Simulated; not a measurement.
# Ga_Ca in CaO (Fm-3m), charge −1, part 2 of 2

Aim: the structure, spin and electronic states of Ga_Ca in CaO (Fm-3m) with charge −1. The model is a cell of 54 host atoms with 1 Ca taken out and 1 Ga put in.

Plane-wave PAW DFT, r2SCAN; relaxation and single points of a defect supercell at fixed charge in a uniform background.

So far: Set-up; Geometry, r2SCAN.

## 3. Levels and charges at this geometry

Level of this step: plane-wave PAW DFT, r2SCAN; single point of a charged defect supercell on the structure relaxed with r2SCAN; PAW set soft_1.

The relaxed structure is kept and the sampling changed to a 2×2×2 shifted mesh. This run also reports how far each state near the gap is spread.

The sampling is now a 2×2×2 shifted mesh.

qm1.point/input.yaml

```yaml
crystal:
  checkpoint: "../qm1.relax.run"
  host: checkpoint
total_charge: -1
basis:
  ecutwfc: 500
  xc_grid: 2
hamiltonian:
  xc: r2scan
  pseudopotentials: { kind: paw, paw: { folder: soft_1 } }
kpoints:
  mp_grid: { grid: [2, 2, 2], shift: [0.5, 0.5, 0.5] }
scf:
  occupations: { method: fermi_dirac, width: 0.01 }
  max_iter: 100
output:
  forces: true
  eigenvalues: true
  charged_corrections:
    epsilon: 3.85
    static_epsilon: 16.67
    defect_position: [0.666667, 0.666667, 0.333333]
  eigenstates: { localisation: true }
  populations: true
  band_densities: [{ bands: [v1, v1] }, { bands: [c1, c1] }]
  write_density: true
  write_potential: true
  volumetric_format: npy
checkpoint:
  read: "../qm1.relax.run"
  write: "../qm1.point.run"
  compress: false
  write_wavefunctions: false
  write_every: 100000
```

Command:

```bash
$ dft run input.yaml --threads 4 --pin off --max-ram 7536MiB --backend cpu --events-out ev --progress --plain --runs-dir out
```

Numbers of over 12 decimals in the logs are rounded to 6 here.

The program printed:

```text
[...]
crystal.checkpoint: the structure is that of <dir>, a `relax` run, at its step 5: its result, under r2scan at a charge of -1 e; 54 atoms read, 0 with a starting moment; crystal.structure_sha256 for this input is
[...]
Crystal: 54 atoms, lattice volume = 744.345 Å³
Basis set: ecut = 500 eV, 18883 PW (Γ), exchange–correlation on 150×150×150 points (8 copies of the dense FFT grid, shifted against one another)
Bands: 272, of which v1, the nominal top of the filled ones, is band 218 counted from 1 (217 counted from 0)
Symmetry: 1 space group operations
[...]
k-points: 4 of 8 (time reversal used)
[...]
SCF iter   6: F=-66594.095043 eV  HF=-66594.095043 eV  |F-HF|=3.39e-9  |Δ(HF+E_count)|=   1.97e-7  Δρ=1.78e-6  dr2=1.56e-8  dr2_τ=2.19e-9  ethr=2.29e-11  ⟨swp⟩=19.2  Hψ=9107  notcnv=0
SCF 1 converged in 6 iterations: F = -66594.095043 eV  dr2 = 1.56e-8
[...]
SCF converged after 6 iterations
Free energy (F): -66594.095043 eV
[...]
Internal energy: -66594.095043 eV  (E = F + TS)
E sigma→0 (E₀):  -66594.095043 eV
Fermi energy:    10.697854 eV
[...]
--- Forces (eV/Å), atoms counted from 1 ---
  atom   1  Ca    -0.00532838    -0.00720151     0.00308235
  atom   2  O      0.00178397    -0.00233984     0.00012422
  [... 12 atoms left out ...]
  atom  15  Ca    -0.00284048     0.00655260     0.00251235
  [... 5 atoms left out ...]
  atom  21  Ca    -0.00084249    -0.00236285    -0.00117469
  [... 6 atoms left out ...]
  atom  28  O     -0.00757584    -0.00592277    -0.04056064
  [... 3 atoms left out ...]
  atom  32  O      0.00665143    -0.03998993    -0.00645319
  [... 1 atom left out ...]
  atom  34  O      0.04007242    -0.00283538     0.00820186
  [... 4 atoms left out ...]
  atom  39  Ca     0.00014863    -0.00140057     0.00017487
  [... 4 atoms left out ...]
  atom  44  O     -0.03366239     0.00404539    -0.01260274
  [... 1 atom left out ...]
  atom  46  O     -0.00152538     0.04068153     0.01043053
  [... 3 atoms left out ...]
  atom  50  O      0.01122981     0.00803069     0.03966913
  atom  51  Ga    -0.01343239    -0.00094838     0.00418914
  [... 3 atoms left out ...]
  max |Σ_I F_I| component: 5.71e-2 eV/Å
--- Charged-cell corrections in eV (Makov–Payne, q = -1.000 e, ε = 3.850 of the electrons, 16.670 with the ions) ---
[...]
E_corr1          = +0.595995  (monopole, q²α_M/2εL)
  F Makov-Payne    = n/a  (the rows are of the electrons' constant alone; dft place-levels tells what screens the charge)
[...]
--- Band table (eV) ---
[...]
[... further k-points left out ...]
--- Löwdin populations: 54 sites ---
  site symbol       q [e]
     0     Ca      8.3359
     1      O      7.3702
  [... 12 atoms left out ...]
    14     Ca      8.3329
  [... 5 atoms left out ...]
    20     Ca      8.3328
  [... 6 atoms left out ...]
    27      O      7.2763
  [... 3 atoms left out ...]
    31      O      7.2777
  [... 1 atom left out ...]
    33      O      7.2735
  [... 4 atoms left out ...]
    38     Ca      8.3328
  [... 4 atoms left out ...]
    43      O      7.2812
  [... 1 atom left out ...]
    45      O      7.2769
  [... 3 atoms left out ...]
    49      O      7.2783
    50     Ga     13.0546
  [... 3 atoms left out ...]
  spilling = 0.017827 (of n_electrons = 436.000000)
--- Band densities, each state counted as filled ---
  window                                       electrons  max residual (eV)  cut levels
  bands: [v1, v1]                               2.000000             2.0e-9           0
  bands: [c1, c1]                               2.000000             6.2e-5           0
```

It took 1.7 min on 4 threads of Arm Neoverse V1, shared host; peak memory 4.8 GiB.

In the SCF lines HF is the Harris–Foulkes energy and dr2 the Hartree energy of the density residual, in eV; the loop may stop once dr2 is under the threshold and the program's other checks hold. Hψ counts applications of the Hamiltonian.

Under r2SCAN at a 2×2×2 shifted mesh the largest force component on this structure is 0.04 eV/Å.

States next to the filling edge at the first k-point, on the run's own zero (eigenstates.tsv). The participation number counts the atoms that a state is spread over, of 54; bands count from 0.

| spin | band | energy (eV) | occupation | participation | largest share on | share |
| --- | --- | --- | --- | --- | --- | --- |
| both | 212 | 7.013 | 2.00 | 23.3 | O50 | 0.09 |
| both | 213 | 7.028 | 2.00 | 20.7 | O42 | 0.06 |
| both | 214 | 7.104 | 2.00 | 30.6 | O48 | 0.04 |
| both | 215 | 7.286 | 2.00 | 28.2 | O6 | 0.05 |
| both | 216 | 7.286 | 2.00 | 28.2 | O6 | 0.05 |
| both | 217 | 9.471 | 2.00 | 5.9 | Ga51 | 0.34 |
| both | 218 | 12.073 | 0.00 | 44.3 | Ca5 | 0.03 |
| both | 219 | 12.135 | 0.00 | 43.5 | Ca41 | 0.03 |
| both | 220 | 12.135 | 0.00 | 43.5 | Ca37 | 0.03 |
| both | 221 | 12.583 | 0.00 | 41.6 | Ca39 | 0.04 |
| both | 222 | 12.619 | 0.00 | 44.0 | Ca29 | 0.04 |

Under r2SCAN at the first k-point of a 2×2×2 shifted mesh, the highest filled state is spread over 6 of 54 atoms, and the lowest empty one, 2.60 eV above it, is spread over 44 of 54 atoms.

Löwdin populations of the atoms near the centre, and their excess over far atoms of the same element, which can also hold differences between inequivalent host sites (the log counts sites from 0):

| atom | distance from the centre (Å) | electrons | excess |
| --- | --- | --- | --- |
| Ga51 | 0.01 | 13.055 | - |
| O34 | 2.54 | 7.274 | -0.097 |
| O50 | 2.55 | 7.278 | -0.093 |
| O46 | 2.55 | 7.277 | -0.094 |
| O32 | 2.55 | 7.278 | -0.093 |
| O28 | 2.55 | 7.276 | -0.095 |
| O44 | 2.56 | 7.281 | -0.090 |
| Ca39 | 3.36 | 8.333 | -0.004 |

Smooth density of the highest filled band in the ac plane at fractional y = 0.667, through the centre, with atoms of Ca and Ga within 0.45 Å of it.

Values in units of 1e-1 Å⁻³, 13 rows by 16 columns, each cell a mean:
```
 0.0  0.0  0.0  0.0  0.0  0.0  0.0  0.0  0.0  0.0  0.0  0.0  0.0  0.0  0.0  0.0
 0.0  0.0  0.0  0.0  0.0  0.0  0.0  0.0  0.0  0.0  0.0  0.0  0.0  0.0  0.0  0.0
 0.0  0.0  0.0  0.0  0.0  0.0  0.0  0.0  0.0  0.0  0.0  0.0  0.0  0.0  0.0  0.0
 0.0  0.0  0.0  0.0  0.0  0.0  0.0  0.0  0.0  0.0  0.0  0.0  0.0  0.0  0.0  0.0
 0.0  0.0  0.0  0.0  0.0  0.0  0.0  0.0  0.0  0.0  0.0  0.0  0.0  0.0  0.0  0.0
 0.0  0.0  0.0  0.0  0.0  0.0  0.0  0.0  0.0  0.0  0.0  0.0  0.0  0.0  0.0  0.0
 0.0  0.0  0.0  0.0  0.0  0.0  0.0  0.0  0.1  0.2  0.2  0.0  0.0  0.0  0.0  0.0
 0.0  0.0  0.0  0.0  0.0  0.0  0.0  0.0  0.3  1.1  0.9  0.7  0.1  0.0  0.0  0.0
 0.0  0.0  0.0  0.0  0.0  0.0  0.0  0.0  0.2  1.1 -3.1 -0.4  0.7  0.1  0.0  0.0
 0.0  0.0  0.0  0.0  0.0  0.0  0.0  0.0  0.0  0.3  0.9  1.1  0.9  0.2  0.0  0.0
 0.0  0.0  0.0  0.0  0.0  0.0  0.0  0.0  0.0  0.0  0.1  0.3  0.3  0.1  0.0  0.0
 0.0  0.0  0.0  0.0  0.0  0.0  0.0  0.0  0.0  0.0  0.0  0.0  0.0  0.0  0.0  0.0
 0.0  0.0  0.0  0.0  0.0  0.0  0.0  0.0  0.0  0.0  0.0  0.0  0.0  0.0  0.0  0.0
```
Columns run along a (10.2 Å), rows up along c (10.2 Å). Atoms in or near the plane, at fractional coordinates: Ca at (0.00, 0.00), Ca at (0.00, 0.33), Ca at (0.00, 0.67), Ca at (0.33, 0.00), Ca at (0.34, 0.33), Ca at (0.34, 0.66), Ca at (0.67, 0.00), Ga at (0.67, 0.33), Ca at (0.67, 0.66).

Smooth density of the lowest empty band in the ac plane at fractional y = 0.667, through the centre, with atoms of Ca and Ga within 0.45 Å of it.

Ten steps, logarithmic in the rise over the least value, from '_' (0.02 × 1e-2 Å⁻³) to '@' (1.14 × 1e-2 Å⁻³), each cell a mean:
```
@@@@@@%%######%%@@@@@@@@@@########%%@@@@@@@@%%******##%%@@
@@@@%%##########%%@@@@@@%%############%%@@@@%%**********%%
##%%##******##########%%##########******##%%##************
######**++****######**********######******######**********
########******######************######******######**######
%%########****##%%%%##**********##%%%%##############%%%%%%
@@@@%%######%%%%@@@@@@##********##@@@@@@%%%%########%%@@@@
@@@@@@########@@@@@@@@@@%%##****##@@@@@@@@@@%%##**##%%@@@@
@@@@@@%%******##%%@@@@@@@@%%######%%@@@@@@@@%%******##@@@@
@@@@@@%%********##%%@@%%%%############%%@@@@##********##%%
##%%%%##**********##%%%%##************##%%%%##**********##
**######************######**++++++++++****######**********
############******########**++========++++**########******
%%############%%%%%%%%####**++==::..::==++****######%%%%%%
@@%%##****##%%@@@@@@@@%%##**++==--..======++++**####@@@@@@
@@@@%%******##%%@@@@@@%%##**++++==--**%%**--==++****%%@@@@
@@@@@@##******##@@@@@@@@@@##**++++====****::--==++**##%%@@
@@@@@@%%##****####@@@@@@@@%%##****++==--::__::==++****##%%
##################################**++====--::--==****####
************######************######**++++========++**####
************########************######********++++++**####
%%**********##%%%%%%%%##********##%%%%####**********##%%%%
@@%%********##@@@@@@@@%%##******##@@@@@@%%%%########%%%%@@
@@@@%%##****##@@@@@@@@@@%%##****##@@@@@@@@@@%%######%%@@@@
```
Columns run along a (10.2 Å), rows up along c (10.2 Å). Atoms in or near the plane, at fractional coordinates: Ca at (0.00, 0.00), Ca at (0.00, 0.33), Ca at (0.00, 0.67), Ca at (0.33, 0.00), Ca at (0.34, 0.33), Ca at (0.34, 0.66), Ca at (0.67, 0.00), Ga at (0.67, 0.33), Ca at (0.67, 0.66).

Electrostatic potential energy in the ac plane at fractional y = 0.667, through the centre, with atoms of Ca and Ga within 0.45 Å of it. With pseudopotentials it is smooth inside the atoms' cores, unlike the true potential.

Ten even steps from '_' (-57 eV) to '@' (12 eV), each cell a mean:
```
__..++%%@@@@@@%%++..__..**%%@@@@@@##==..__--##@@@@@@%%**::
++==**%%@@@@@@@@%%**====**%%@@@@@@@@%%**==++##@@@@@@@@@@##
%%%%%%@@@@@@@@@@@@@@%%%%%%@@@@@@@@@@@@@@%%%%%%@@@@@@@@@@@@
@@@@@@@@@@@@@@@@@@@@@@@@@@@@@@@@@@@@@@@@@@@@@@@@@@@@@@@@@@
@@@@@@@@@@@@@@@@@@@@@@@@@@@@@@@@@@@@@@@@@@@@@@@@@@@@@@@@@@
%%@@@@@@@@@@@@%%####%%@@@@@@@@@@%%######@@@@@@@@@@@@%%####
--**%%@@@@@@%%**--::==##@@@@@@@@%%==::--**%%@@@@@@@@##--::
__::**@@@@@@@@**::____--##@@@@@@%%==____..++%%@@@@@@##--__
__..==%%@@@@@@%%++..__..**%%@@@@@@##--____--##@@@@@@%%**::
++==**%%@@@@@@@@%%**====**%%@@@@@@@@##++==++##@@@@@@@@@@##
%%%%%%@@@@@@@@@@@@@@%%%%%%@@@@@@@@@@@@%%%%%%%%@@@@@@@@@@@@
@@@@@@@@@@@@@@@@@@@@@@@@@@@@@@@@@@@@@@@@@@@@@@@@@@@@@@@@@@
@@@@@@@@@@@@@@@@@@@@@@@@@@@@@@@@@@@@@@@@@@@@@@@@@@@@@@@@@@
%%@@@@@@@@@@%%##**##%%@@@@@@@@@@%%%%%%%%@@@@@@@@@@@@%%####
--##@@@@@@@@%%**--::==##@@@@@@@@%%@@@@@@@@%%@@@@@@%%**--::
__::##@@@@@@@@##::____--##@@@@@@%%@@@@@@@@@@%%@@@@@@##--__
__..++%%@@@@@@%%++..__..**%%@@@@@@%%@@@@@@@@%%@@@@@@%%**::
====**%%@@@@@@@@%%**====**%%@@@@@@@@%%%%@@%%%%@@@@@@@@%%##
%%%%%%@@@@@@@@@@@@@@%%%%%%@@@@@@@@@@@@@@%%%%@@@@@@@@@@@@@@
@@@@@@@@@@@@@@@@@@@@@@@@@@@@@@@@@@@@@@@@@@@@@@@@@@@@@@@@@@
@@@@@@@@@@@@@@@@@@@@@@@@@@@@@@@@@@@@@@@@@@@@@@@@@@@@@@@@@@
%%@@@@@@@@@@%%##**##%%@@@@@@@@@@%%##**##%%@@@@@@@@@@##****
--**%%@@@@@@%%**::::==##@@@@@@@@%%==::::++%%@@@@@@%%**--..
__::##@@@@@@%%**..____--%%@@@@@@%%++______++%%@@@@@@##--__
```
Columns run along a (10.2 Å; values clipped at the 3rd and 97th percentile), rows up along c (10.2 Å). Atoms in or near the plane, at fractional coordinates: Ca at (0.00, 0.00), Ca at (0.00, 0.33), Ca at (0.00, 0.67), Ca at (0.33, 0.00), Ca at (0.34, 0.33), Ca at (0.34, 0.66), Ca at (0.67, 0.00), Ga at (0.67, 0.33), Ca at (0.67, 0.66).

From the caveats of place-levels on the r2SCAN run of this state at a 2×2×2 shifted mesh, each cut to its opening words:

- charge −1: its alignment with the host at atomic sites is doubtful: the cell is too small to show whether the defect's potential has decayed: take a larger one

## 4. Results

```
charge                                                                 : −1
total moment                                                           : none, the run has no spin polarisation
energy gained in the first finished relaxation of this state as set up : 1.35 eV, from the randomly displaced start
largest displacement from the ideal sites                              : 0.16 Å
neighbours of Ga51                                                     : O 2.53, O 2.55, O 2.55, O 2.55, O 2.56, O 2.57 Å
correction by place-levels, image charge and alignment (r2SCAN)        : 0.19 eV
move of Ga51 off its site                                              : 0.01 Å
highest filled state at the first k-point                              : spread over 6 of 54 atoms
lowest empty state at the first k-point                                : 2.60 eV above it, spread over 44 of 54 atoms
```

What this shows: At charge −1 the cell relaxes by 1.35 eV from its start (a figure that depends in part on that start) in its first finished relaxation; after the last one (r2SCAN) atoms stand up to 0.16 Å from the ideal sites; at the first k-point the highest filled state is spread over 6 of 54 atoms and the lowest empty one lies 2.60 eV above it. place-levels (r2SCAN) holds charge −1 at 0 μB, and puts (0/−1) at 2.88 eV (no change of the lowest state) above the valence top, with a gap of 4.20 eV. The energy fell by 1.350 eV from the randomly displaced start; against the sites as typed, O44 ends farthest off, by 0.16 Å, once the mean shift is taken out. Against a neutral run at the same places, place-levels reads the difference in charge as narrow (1.37 Å where it is widest against the cell, wide from 1.44 Å); the carrier so read can be that of either run. What this leaves open: r2SCAN makes the gap too small and tends to spread out bound carriers.

[Logs are printed without paths, hosts, clocks, repeated set-up lines and the standing remarks that a program may print on its own settings, such as how far it seeks lower states.]

[Hosts, paths, dates, database ids (printed as entryN), source tags and the programs' standing remarks are cut or masked in the printed files.]

[A defect's name tells the site on which it was built; relaxed atoms can leave that site.]

[For some hosts the program warned that the k-mesh of the response run may be too coarse for force constants and the static dielectric constant; such warnings are not shown here.]
